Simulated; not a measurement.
**Where Al_i (6-fold void) puts its levels in the gap of AlGaN2 (P3m1)**

Charge states of Al_i (6-fold void) in AlGaN2 (P3m1), set against the band edges. Model: a cell of 72 host atoms with 1 Al put in.

Program: an electronic-structure code. Level of theory: place-levels on PBEsol runs: charge-transition levels and formation energies with image-charge correction and potential alignment at the atomic sites. Results are calculated unless marked as measured.

**1. Set-up**

The cell holds 73 atoms: 19 Al, 18 Ga and 36 N. Cell: a = 9.440 Å, b = 9.440 Å, c = 10.193 Å, α = 90.0°, β = 90.0°, γ = 120.0°. It derives from AlGaN2 (space group P3m1). Nearest the centre at fractional (0.111, 0.222, 0.152): Al73 at 0.00 Å, N51 at 2.06 Å, N3 at 2.06 Å, N11 at 2.06 Å, Ga50 at 2.07 Å, Ga2 at 2.07 Å, Ga10 at 2.07 Å, Al5 at 2.39 Å.

Coordinates:

```xyz
73
Lattice="9.4401 0.0000 0.0000 -4.7200 8.1753 0.0000 0.0000 0.0000 10.1926" Properties=species:S:1:pos:R:3 pbc="T T T"
Al    0.0000    0.0000    5.0939
Ga    1.5733    0.9084    2.5339
N     1.5733    0.9084    0.5736
N     0.0000    0.0000    3.1959
Al    0.0000    0.0000   10.1902
Ga    1.5733    0.9084    7.6302
N     1.5733    0.9084    5.6700
N     0.0000    0.0000    8.2923
Al   -1.5733    2.7251    5.0939
Ga    0.0000    3.6335    2.5339
N     0.0000    3.6335    0.5736
N    -1.5733    2.7251    3.1959
Al   -1.5733    2.7251   10.1902
Ga    0.0000    3.6335    7.6302
N     0.0000    3.6335    5.6700
N    -1.5733    2.7251    8.2923
Al   -3.1467    5.4502    5.0939
Ga   -1.5733    6.3586    2.5339
N    -1.5733    6.3586    0.5736
N    -3.1467    5.4502    3.1959
Al   -3.1467    5.4502   10.1902
Ga   -1.5733    6.3586    7.6302
N    -1.5733    6.3586    5.6700
N    -3.1467    5.4502    8.2923
Al    3.1467    0.0000    5.0939
Ga    4.7200    0.9084    2.5339
N     4.7200    0.9084    0.5736
N     3.1467    0.0000    3.1959
Al    3.1467    0.0000   10.1902
Ga    4.7200    0.9084    7.6302
N     4.7200    0.9084    5.6700
N     3.1467    0.0000    8.2923
Al    1.5733    2.7251    5.0939
Ga    3.1467    3.6335    2.5339
N     3.1467    3.6335    0.5736
N     1.5733    2.7251    3.1959
Al    1.5733    2.7251   10.1902
Ga    3.1467    3.6335    7.6302
N     3.1467    3.6335    5.6700
N     1.5733    2.7251    8.2923
Al    0.0000    5.4502    5.0939
Ga    1.5733    6.3586    2.5339
N     1.5733    6.3586    0.5736
N     0.0000    5.4502    3.1959
Al    0.0000    5.4502   10.1902
Ga    1.5733    6.3586    7.6302
N     1.5733    6.3586    5.6700
N     0.0000    5.4502    8.2923
Al    6.2934    0.0000    5.0939
Ga    7.8667    0.9084    2.5339
N     7.8667    0.9084    0.5736
N     6.2934    0.0000    3.1959
Al    6.2934    0.0000   10.1902
Ga    7.8667    0.9084    7.6302
N     7.8667    0.9084    5.6700
N     6.2934    0.0000    8.2923
Al    4.7200    2.7251    5.0939
Ga    6.2934    3.6335    2.5339
N     6.2934    3.6335    0.5736
N     4.7200    2.7251    3.1959
Al    4.7200    2.7251   10.1902
Ga    6.2934    3.6335    7.6302
N     6.2934    3.6335    5.6700
N     4.7200    2.7251    8.2923
Al    3.1467    5.4502    5.0939
Ga    4.7200    6.3586    2.5339
N     4.7200    6.3586    0.5736
N     3.1467    5.4502    3.1959
Al    3.1467    5.4502   10.1902
Ga    4.7200    6.3586    7.6302
N     4.7200    6.3586    5.6700
N     3.1467    5.4502    8.2923
Al    0.0000    1.8167    1.5518
```

The host's dielectric constants go in as inputs: (5.11, 5.11, 5.28) for the electrons alone, (9.11, 9.11, 10.27) with the ions, from a response run on this crystal (DFPT, PBEsol) at that run's own cell.

The cell's shortest repeat is 9.4 Å.

**2. The runs of each charge state**

Levels follow from differences of total energies between charge states, each relaxed by itself.

Random displacements of about 0.05 Å break the site symmetry at the start, so that the relaxation can reach a distorted minimum if there is one. Forces are taken at one point at (¼, ¼, ¼). The cell holds 1 electron fewer than the neutral one, with a uniform background that keeps it neutral on the whole.

The sampling was tested on the host first: at the k-points planned (1x1x1 shifted 0.25 0.25 0.25) its energy lies -0.020 eV an atom from the dense-mesh value, under the bound of 0.02 eV set for this test; that bounds the host's error, not the defect's.

One state's input; the others differ in charge, spin, start and seed, and in occupations where the table says so.

qp1.relax/input.yaml reads:

```yaml
crystal:
  lattice:
    - [3.14668549, 0.0, 0.0]
    - [-1.57334275, 2.72510957, 0.0]
    - [0.0, 0.0, 5.09631801]
  atoms:
    - { symbol: Al, position: [0.0, 0.0, 0.99952902] }
    - { symbol: Ga, position: [0.66666667, 0.33333333, 0.4972043] }
    - { symbol: "N", position: [0.66666667, 0.33333333, 0.11255905] }
    - { symbol: "N", position: [0.0, 0.0, 0.62710764] }
  supercell: [3, 3, 2]
  defects:
    - { interstitial: { symbol: Al, position: [0.111111, 0.222222, 0.152244] } }
total_charge: 1
basis:
  ecutwfc: 420
  xc_grid: 2
hamiltonian:
  xc: pbesol
kpoints:
  mp_grid: { grid: [1, 1, 1], shift: [0.25, 0.25, 0.25] }
scf:
  occupations: { method: fixed }
  max_iter: 60
output:
  forces: true
  charged_corrections: { epsilon: [5.11, 5.11, 5.28], static_epsilon: [9.11, 9.11, 10.27] }
relax:
  f_tol: 0.02
  max_steps: 80
  random_displacement: { amplitude: 0.05, seed: 88 }
checkpoint:
  write: "../qp1.relax.run"
  compress: false
  write_wavefunctions: true
  write_every: 100000
```

Started as:

```console
$ dft run input.yaml --threads 4 --pin off --max-ram 7536MiB --backend cpu --events-out ev --progress --plain --runs-dir out
```

The relaxed structure is kept and the sampling changed to a 2×2×2 shifted mesh.

The run of this state that the levels use, under PBEsol:

qp1.point/input.yaml reads:

```yaml
crystal:
  checkpoint: "../qp1.relax.run"
  host: checkpoint
total_charge: 1
basis:
  ecutwfc: 420
  xc_grid: 2
hamiltonian:
  xc: pbesol
kpoints:
  mp_grid: { grid: [2, 2, 2], shift: [0.5, 0.5, 0.5] }
scf:
  occupations: { method: fermi_dirac, width: 0.01 }
  max_iter: 60
output:
  forces: true
  eigenvalues: true
  charged_corrections:
    epsilon: [5.11, 5.11, 5.28]
    static_epsilon: [9.11, 9.11, 10.27]
    defect_position: [0.111111, 0.222222, 0.152244]
  eigenstates: { localisation: true }
  populations: true
  band_densities: [{ bands: [v1, v1] }, { bands: [c1, c1] }]
  write_density: true
  write_potential: true
  volumetric_format: npy
checkpoint:
  read: "../qp1.relax.run"
  write: "../qp1.point.run"
  compress: false
  write_wavefunctions: false
  write_every: 100000
```

Relaxations under PBEsol at one point at (¼, ¼, ¼); times on 4 threads of Arm Neoverse V1, shared host:

| charge | moment (μB) | occupations | outcome | steps | largest displacement against the far atoms (Å) | time |
| --- | --- | --- | --- | --- | --- | --- |
| 0 | 1 | fixed | converged | 13 | 0.50 | 5 min |
| +1 | 0 | fixed | converged | 12 | 0.52 | 2.3 min |
| +2 | 1 | fixed | converged | 8 | 0.31 | 3.1 min |
| +3 | 0 | fixed | converged | 8 | 0.30 | 1.7 min |

Single points under PBEsol at a 2×2×2 shifted mesh; times on 4 threads of Arm Neoverse V1, shared host:

| charge | moment (μB) | occupations | outcome | time |
| --- | --- | --- | --- | --- |
| 0 | 1 | fermi-dirac | converged | 3.1 min |
| +1 | 0 | fermi-dirac | converged | 85 s |
| +2 | 1 | fermi-dirac | converged | 2.9 min |
| +3 | 0 | fermi-dirac | converged | 83 s |

Distances (Å) from Al73 to the nearest atoms after relaxation with PBEsol:

| charge | moment (μB) | 1. | 2. | 3. | 4. | 5. | 6. |
| --- | --- | --- | --- | --- | --- | --- | --- |
| 0 | 1 | N 1.92 | N 1.92 | N 2.04 | Ga 2.36 | Ga 2.36 | Al 2.38 |
| +1 | 0 | N 1.86 | N 1.94 | N 1.95 | Ga 2.28 | Al 2.40 | Al 2.40 |
| +2 | 1 | N 1.88 | N 1.88 | N 1.88 | Ga 2.43 | Ga 2.43 | Ga 2.43 |
| +3 | 0 | N 1.91 | N 1.91 | N 1.91 | Ga 2.37 | Ga 2.38 | Ga 2.38 |

**3. Levels against the band edges, PBEsol**

A charged cell interacts with its images and the background, and its potential has another zero than the host's. place-levels removes the first by a point-charge model, screened by the static dielectric constant since the ions have relaxed around the charge, and the second by comparing potentials at atoms far from the defect.

The host is a run of the defect-free crystal in the same cutoffs, grids and k-points, so that basis and sampling errors cancel in part in the differences. Its band edges come from a run of the primitive cell that searches the zone for them. The host is run in a cell of 36 atoms on a matching mesh. Chemical potentials are energies per atom of Al (fcc), run with the same functional and cutoff.

levels.point.yaml reads:

```yaml
host:
  run: host.point.run
  levels_from: { run: edges.point.run }
states: [q0_M1.point.run, qp1.point.run, qp2_M1.point.run, qp3.point.run]
geometry_from:
  q0_M1.point.run: q0_M1.relax.run
  qp1.point.run: qp1.relax.run
  qp2_M1.point.run: qp2_M1.relax.run
  qp3.point.run: qp3.relax.run
  host.point.run: host.relax.run
chemical_potentials:
  Al:
    energy: -524.553864
    dataset: <sha256 of the dataset>
epsilon: [5.11, 5.11, 5.28]
static_epsilon: [9.11, 9.11, 10.27]
vertical:
  - { from: qp1.point.run, to: qp1.point_neutral.run }
  - { from: qp2_M1.point.run, to: qp2_M1.point_neutral.run }
  - { from: qp3.point.run, to: qp3.point_neutral.run }
```

Started as:

```console
$ dft place-levels levels.point.yaml -- --threads 4 --pin off --max-ram 7536MiB
```

Numbers of over 12 decimals in the logs are rounded to 6 here.

The program printed:

```text
[... repeated set-up lines and file paths are left out, and long positions are rounded to six places ...]
(+3/+2) 2.046 eV above the valence edge, 0.769 eV under the conduction edge; not on the lower envelope
(+2/+1) 2.042 eV above the valence edge, 0.773 eV under the conduction edge; not on the lower envelope
(+1/0) 3.209 eV above the valence edge (+3.385 eV without the band-filling correction), in the conduction band
(+3/+1) 2.044 eV above the valence edge, 0.771 eV under the conduction edge: charges between them are lowest nowhere
formation energy of charge +3: +0.737 eV with the Fermi level at the valence edge
formation energy of charge +2: +2.783 eV with the Fermi level at the valence edge
formation energy of charge +1: +4.826 eV with the Fermi level at the valence edge
formation energy of charge 0: +8.035 eV with the Fermi level at the valence edge
vertical +1 to 0: no energy, since no alignment is typed
  the change from vertical[0].from (qp1.point.run) to vertical[0].to (qp1.point_neutral.run): by its potential at epsilon [5.11, 5.11, 5.28] it stands at 0.125 0.147 0.135, with an rms radius of about 4.6 Å (2.6 2.5 2.9 Å across the planes of the cell's [...]
vertical +2 to 0: no energy, since no alignment is typed
  the change from vertical[1].from (qp2_M1.point.run) to vertical[1].to (qp2_M1.point_neutral.run): by its potential at epsilon [5.11, 5.11, 5.28] it stands at 0.110 0.224 0.166, with an rms radius of about 4.1 Å (2.2 2.2 2.6 Å across the planes of the cell's [...]
vertical +3 to 0: no energy, since no alignment is typed
  the change from vertical[2].from (qp3.point.run) to vertical[2].to (qp3.point_neutral.run): by its potential at epsilon [5.11, 5.11, 5.28] it stands at 0.133 0.201 0.168, with an rms radius of about 4.6 Å (2.6 2.6 2.8 Å across the planes of the cell's [...]
  edges by pbesol of host.levels_from (edges.point.run), its mesh sampled to repeats of 30.58 Å (the valence edge +0.089 eV and the conduction edge -0.757 eV from those of the host's own run), gap 2.815 eV; the host is sampled to repeats of 18.88 Å
  the defect's cells are sampled to repeats of 18.88 Å, like sampling
  charge +3: -91067.0285 eV with its correction of +2.610 eV, at epsilon [9.11, 9.11, 10.27], aligned at sites: +0.1658 eV, mean over 36 atomic sites at or beyond 4.72 Å from the defect at [0.1111, 0.2222, 0.1522], with +0.000000 for the charge's moments and [...]
  charge +2: -91056.5653 eV with its correction of +1.307 eV, at epsilon [9.11, 9.11, 10.27], aligned at sites: +0.1840 eV, mean over 36 atomic sites at or beyond 4.72 Å from the defect at [0.1111, 0.2222, 0.1522], with +0.000200 for the charge's moments and [...]
  charge +1: -91046.1059 eV with its correction of +0.429 eV, at epsilon [9.11, 9.11, 10.27], aligned at sites: +0.1945 eV, mean over 36 atomic sites at or beyond 4.72 Å from the defect at [0.1111, 0.2222, 0.1522], with +0.000369 for the charge's moments and [...]
  charge 0: +0.000 eV for its dipole among its images, +0.092 omitted
  of states[3] (qp3.point.run): it parts from the run at its places by a charge that spreads by about 2.6 Å along one vector (1.4 Å or more is wide), by its potential at epsilon [5.11, 5.11, 5.28], taken for that of held ions (one typed too small widens it), [...]
  of states[2] (qp2_M1.point.run): it parts from the run at its places by a charge that spreads by about 2.2 Å along one vector (1.4 Å or more is wide), by its potential at epsilon [5.11, 5.11, 5.28], taken for that of held ions (one typed too small widens [...]
  of states[1] (qp1.point.run): it parts from the run at its places by a charge that spreads by about 2.6 Å along one vector (1.4 Å or more is wide), by its potential at epsilon [5.11, 5.11, 5.28], taken for that of held ions (one typed too small widens it), [...]
  of states[0] (q0_M1.point.run): a band-filling correction moves a carrier to the host's band edge, which changes its energy by -0.176 eV; [...]
  of vertical[0].from (qp1.point.run): its displacements don't fall off away from the defect: farther atoms stand 0.047 Å off the host's places. [...]
  vertical[0].to (qp1.point_neutral.run): levels filled in part (TS 0.001 eV): its energy is of no whole electron's
  of vertical[0].to (qp1.point_neutral.run): its displacements don't fall off away from the defect: farther atoms stand 0.047 Å off the host's places. [...]
  of vertical[1].from (qp2_M1.point.run): its displacements don't fall off away from the defect: farther atoms stand 0.038 Å off the host's places. [...]
  vertical[1].to (qp2_M1.point_neutral.run): levels filled in part (TS 0.003 eV): its energy is of no whole electron's
  of vertical[1].to (qp2_M1.point_neutral.run): its displacements don't fall off away from the defect: farther atoms stand 0.038 Å off the host's places. [...]
  of vertical[2].from (qp3.point.run): its displacements don't fall off away from the defect: farther atoms stand 0.047 Å off the host's places. [...]
  of vertical[2].to (qp3.point_neutral.run): its displacements don't fall off away from the defect: farther atoms stand 0.047 Å off the host's places. [...]
```

The job ended after 0.52 s (4 threads of Arm Neoverse V1, shared host).

Levels between the charges placed, in eV above the valence top:

|  | gap (eV) | (+3/+2) | (+2/+1) | (+1/0) |
| --- | --- | --- | --- | --- |
| PBEsol | 2.82 | 2.05 | 2.04 | 3.21 |

Corrections by state:

| charge | moment (μB) | image terms and alignment (eV) | band filling (eV) | ε used | over the lowest of its charge, as the program ranks them, band filling apart (eV) |
| --- | --- | --- | --- | --- | --- |
| +3 | 0.0 | 2.610 | - | principal values (9.11, 9.11, 10.27) | 0.000 |
| +2 | 1.0 | 1.307 | - | principal values (9.11, 9.11, 10.27) | 0.000 |
| +1 | 0.0 | 0.429 | - | principal values (9.11, 9.11, 10.27) | 0.000 |
| 0 | 1.0 | 0.000 | -0.176 | - | 0.000 |

The charged structures listed were also run neutral, and place-levels reads from each pair, by the potential or the spins, how wide the charge is by which they differ; that can be the carrier of either run.

| charge | rms radius (Å) | spread where it is widest against the cell (Å) | wide from (Å) | reading |
| --- | --- | --- | --- | --- |
| +3 | 4.6 | 2.64 | 1.42 | wide |
| +2 | 4.1 | 2.22 | 1.42 | wide |
| +1 | 4.6 | 2.64 | 1.42 | wide |

The neutral runs of these pairs need not share the spin of the lowest neutral state, and very wide values only mean spread over the cell.

From the program's caveats on the states, each cut to its opening words:

- charge +3, +1: it parts from the run at its places by a charge that spreads by about 2.6 Å along one vector (1.4 Å or more is wide), by its potential at epsilon [5.11, 5.11, [...]
- charge +3: its alignment with the host at atomic sites is doubtful: the mean over the far sites moves by -0.0692 eV from their farther parts to their nearer, more than [...]
- charge +3, +1: its displacements don't fall off away from the defect: farther atoms stand 0.047 Å off the host's places
- charge +2 (1 μB): it parts from the run at its places by a charge that spreads by about 2.2 Å along one vector (1.4 Å or more is wide), by its potential at epsilon [5.11, 5.11, [...]
- charge +2 (1 μB): its displacements don't fall off away from the defect: farther atoms stand 0.038 Å off the host's places
- charge +1: the far atoms show a dipole or second moment of the defect's charge, for which the correction takes or leaves out 0.083 eV: further moments aren't read, and [...]
- charge 0 (1 μB): a band-filling correction moves a carrier to the host's band edge, which changes its energy by -0.176 eV
- charge 0 (1 μB): its alignment with the host at atomic sites is doubtful: the mean over the far sites moves by -0.0602 eV from their farther parts to their nearer, more than [...]
- charge 0 (1 μB): the far atoms show a dipole or second moment of the defect's charge, for which the correction takes or leaves out 0.092 eV: further moments aren't read, and [...]
- charge 0 (1 μB): its displacements don't fall off away from the defect: farther atoms stand 0.054 Å off the host's places

(Part 1 of 2 ends here.)

[Logs are printed without paths, hosts, clocks, repeated set-up lines and the standing remarks that a program may print on its own settings, such as how far it seeks lower states.]

[Hosts, paths, dates, database ids (printed as entryN), source tags and the programs' standing remarks are cut or masked in the printed files.]

[Where a table of states has a column of steps, it counts the stored structures, which are thinned; the runs took as many ionic steps or more.]

[A defect's name tells the site on which it was built; relaxed atoms can leave that site.]

[For some hosts the program warned that the k-mesh of the response run may be too coarse for force constants and the static dielectric constant; such warnings are not shown here.]
